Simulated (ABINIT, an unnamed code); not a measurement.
# Quasiparticle gap of K2LiGaF6 (Fm-3m) in ABINIT, part 3 of 3

How does a plane-wave GW calculation on K2LiGaF6 (Fm-3m) run from the first input to the gap?

ABINIT 10.8.3; PBEsol and many-body steps on it, plane waves. Known limits of the many-body steps: not at the basis limit; no spin-orbit coupling; coarse k mesh.

So far. Step 4 (Empty states on the mesh, 2×2×2 mesh, 282 bands): On this mesh the gap is 6.016 eV. Step 5 (Screening, 2×2×2 mesh, 258 bands, screening to 176.9 eV): Local fields lower ε∞ by 9 %. On a Γ-centred mesh this coarse the value itself is usually too large, while a short band sum pulls it down.

**6. Self-energy, 2×2×2 mesh, 258 bands, screening to 176.9 eV**

The self-energy is evaluated for the states that the input lists, and the levels follow from it, in one-shot runs by the linearised quasiparticle equation.

This step: G0W0 on PBEsol, plane waves, norm-conserving pseudopotentials.

File run.abi:

```
acell 3*1.0 Angstrom
rprim 
  -0.000000000000 4.054210000000 4.054210000000
  4.054210000000 -0.000000000000 4.054210000000
  4.054210000000 4.054210000000 -0.000000000000
ntypat 4
znucl 19 3 31 9
natom 10
typat 1 1 2 3 4 4 4 4 4 4
xred 
  0.750000000000 0.750000000000 0.750000000000
  0.250000000000 0.250000000000 0.250000000000
  0.500000000000 0.500000000000 0.500000000000
  0.000000000000 0.000000000000 0.000000000000
  0.761506000000 0.238494000000 0.238494000000
  0.238494000000 0.238494000000 0.761506000000
  0.238494000000 0.761506000000 0.761506000000
  0.238494000000 0.761506000000 0.238494000000
  0.761506000000 0.238494000000 0.761506000000
  0.761506000000 0.761506000000 0.238494000000
pp_dirpath "pseudos"
pseudos "K.upf, Li.upf, Ga.upf, F.upf"
ecut 45
ngkpt 2 2 2
nshiftk 1
shiftk 0 0 0
kptopt 1
chksymbreak 0
istwfk *1
occopt 1
irdwfk 1
optdriver 4
nband 258
gwcalctyp 0
ecutsigx 45
symsigma 1
nkptgw 1
kptgw 
  0.0000000000 0.0000000000 0.0000000000
bdgw 
  40 46
ecuteps 6.5
irdscr 1
ppmodel 1
indata_prefix "in"
outdata_prefix "out"
tmpdata_prefix "tmp"
```

Run with:

```sh
$ OMP_NUM_THREADS=1 mpirun -n 4 abinit run.abi > log
```

Numbers of over 12 decimals in the logs are rounded to 6 here.

What it wrote:

```text
.Version 10.8.3 of ABINIT. v10.8.2 released Aug 2026.

 Symmetries : space group Fm -3 m (#225); Bravais cF (face-center cubic)
[... echo of the input left out ...]
== DATASET  1 ==================================================================
-   mpi_nproc: 4, omp_nthreads: 1 (-1 if OMP is not activated)

--- !DatasetInfo
iteration_state: {dtset: 1, }
dimensions: {natom: 10, nkpt: 3, mband: 258, nsppol: 1, nspinor: 1, nspden: 1, mpw: 12986, }
cutoff_energies: {ecut:  45.0, pawecutdg:  -1.0, }
electrons: {nelect:   8.40000000E+01, charge:   0.00000000E+00, occopt:   1.00000000E+00, tsmear:   1.00000000E-02, }

 SIGMA: Calculation of the GW corrections

 Based on a program developped by R.W. Godby, V. Olevano, G. Onida, and L. Reining.
 Incorporated in ABINIT by V. Olevano, G.-M. Rignanese, and M. Torrent.
.Using double precision arithmetic ; gwpc =  8

[... cell and pseudopotentials left out ...]
--------------------------------------------------------------------------------

 ==== K-mesh for the wavefunctions ====
 Number of points in the irreducible wedge :     3
[... list of points left out ...]
 Together with 48 symmetry operations and time-reversal symmetry
 yields     8 points in the full Brillouin Zone.

 ==== Q-mesh for screening function ====
 Number of points in the irreducible wedge :     3
[... list of points left out ...]
 Together with 48 symmetry operations and time-reversal symmetry
 yields     8 points in the full Brillouin Zone.

 vcoul_init : cutoff-mode = AUXILIARY_FUNCTION
 q-points for optical limit:   1
     1)      0.000010    0.000020    0.000030
 setmesh: FFT mesh size selected  =    72x   72x   72
          total number of points  =       373248

 Number of electrons calculated from density =   84.0000; Expected =   84.0000
 average of density, n =  0.093397
 r_s =    1.3673
 omega_plasma =   29.4797 [eV]

 === KS Band Gaps ===
  >>>> For spin  1
   Minimum direct gap =   6.0157 [eV], located at k-point      :   0.0000  0.0000  0.0000
   Fundamental gap    =   6.0157 [eV], Top of valence bands at :   0.0000  0.0000  0.0000
                                       Bottom of conduction at :   0.0000  0.0000  0.0000
 SIGMA fundamental parameters:
 PLASMON POLE MODEL  1
 number of plane-waves for SigmaX                12939
 number of plane-waves for SigmaC and W            725
 number of plane-waves for wavefunctions         12939
 number of bands                                   258
 number of independent spin polarizations            1
 number of spinorial components                      1
 number of k-points in IBZ                           3
 number of q-points in IBZ                           3
 number of symmetry operations                      48
 number of k-points in BZ                            8
 number of q-points in BZ                            8
 number of frequencies for dSigma/dE                 9
 frequency step for dSigma/dE [eV]                0.25
 number of omega for Sigma on real axis              0
 max omega for Sigma on real axis  [eV]           0.00
 zcut for avoiding poles [eV]                     0.10

 EPSILON^-1 parameters (SCR file):
 dimension of the eps^-1 matrix on file            725
 dimension of the eps^-1 matrix used               725
 number of plane-waves for wavefunctions         12939
 number of bands                                   258
 number of q-points in IBZ                           3
 number of frequencies                               2
 number of real frequencies                          1
 number of imag frequencies                          1

 matrix elements of self-energy operator (all in [eV])

 Perturbative Calculation

--- !SelfEnergy_ee
iteration_state: {dtset: 1, }
kpoint     : [   0.000,    0.000,    0.000, ]
spin       : 1
KS_gap     :    6.016
QP_gap     :    9.935
Delta_QP_KS:    3.920
data: !SigmaeeData |
     Band     E0 <VxcDFT>   SigX SigC(E0)      Z dSigC/dE  Sig(E)    E-E0       E
       40   0.077 -22.688 -30.160   5.175   0.814  -0.228 -24.559  -1.871  -1.794
       41   0.077 -22.688 -30.160   5.175   0.814  -0.228 -24.559  -1.871  -1.794
       42   0.077 -22.688 -30.160   5.175   0.814  -0.228 -24.559  -1.871  -1.794
       43   6.093 -14.056  -9.138  -2.591   0.880  -0.136 -12.007   2.049   8.141
       44   9.949 -11.211  -5.658  -2.988   0.893  -0.120  -8.922   2.289  12.238
       45   9.949 -11.211  -5.658  -2.988   0.893  -0.120  -8.922   2.289  12.238
       46   9.949 -11.211  -5.658  -2.988   0.893  -0.120  -8.922   2.289  12.238

== END DATASET(S) ==============================================================
================================================================================

 -outvars: echo values of variables after computation  --------
           etotal      0.0000000000E+00
            nband         258
             nkpt           3
          spgroup         225
 [... the other variables as echoed above ...]

 Calculation completed.
```

This step gave:

```
G0W0 gap on the points computed              : 9.935 eV
starting gap on the mesh                     : 6.016 eV
k of the valence top                         : 0, 0, 0
k of the conduction bottom                   : 0, 0, 0
Z at the valence top                         : 0.814
Z at the conduction bottom                   : 0.88
least direct G0W0 gap on the computed points : 9.935 eV
```

The gap on the mesh goes from 6.02 eV to 9.94 eV, a correction of +3.92 eV.

Limits: finite bands, cutoff and mesh; no spin-orbit coupling; coarse k mesh. v1 is the top filled band, c1 the lowest empty one. Levels before and after the correction, in eV, zero at the valence-band top of each column:

```csv
,conduction bottom,valence top
Kohn-Sham,6.02,0.00
G0W0,9.94,0.00
```

```csv
,level,energy (eV)
Kohn-Sham,Γ v3-v1,0.000
Kohn-Sham,Γ c1,6.016
Kohn-Sham,Γ c2-c4,9.872
G0W0,Γ v3-v1,0.000
G0W0,Γ c1,9.935
G0W0,Γ c2-c4,14.032
```

**8. Results**

```yaml
pbesol_gap: 6.02 eV, direct
g0w0_gap_on_the_mesh: 9.94 eV
gw_settings: 2×2×2 mesh, 258 bands, screening to 176.9 eV, Godby-Needs plasmon pole
known_limits: not at the basis limit; no spin-orbit coupling; coarse k mesh
```

**Reading.** G0W0 moves the gap on the mesh from 6.02 eV to 9.94 eV (+3.92 eV), with Z of 0.81 and 0.88 at the edges. Local fields lower the RPA ε∞ on this mesh from 2.30 to 2.10; a Γ-centred mesh this coarse tends to raise both, most where the direct gap is narrow, while a short band sum lowers them. Only 1 of the mesh's irreducible points was corrected, so a valley elsewhere could overtake. Bands and cutoff are finite, so the gap is not at the basis limit. The miss can reach some tenths of an eV and take either sign; the mesh is an error of its own. In the G0W0 run levels were corrected at 1 k point alone, so a gap called «on the mesh» is the least over those, and an edge elsewhere would be missed. The 2×2×2 mesh is coarse for this cell, which bears on the long-range parts of exchange and screening. The many-body steps are scalar-relativistic: spin-orbit coupling is not in them.

[Paths, hosts, dates, memory and timing lines, banners, echoed tables and standing remarks are left out of the program output.]

[Logs are printed without paths, hosts, clocks, repeated set-up lines and the standing remarks that a program may print on its own settings, such as how far it seeks lower states.]

[Runs of the session that timed out or met a known fault of the program may be left out.]

[Hosts, paths, dates, database ids (printed as entryN), source tags and the programs' standing remarks are cut or masked in the printed files.]

[G0W0 gaps are taken among the corrected bands and points alone; a level outside them can change the order at an edge.]

[Where the unnamed code stands beside ABINIT at settings called matched, ABINIT's density can come from a denser mesh and the files from another edition; pairs whose starting gaps differed by over 0.03 eV were left out, so agreement reads better than it is.]
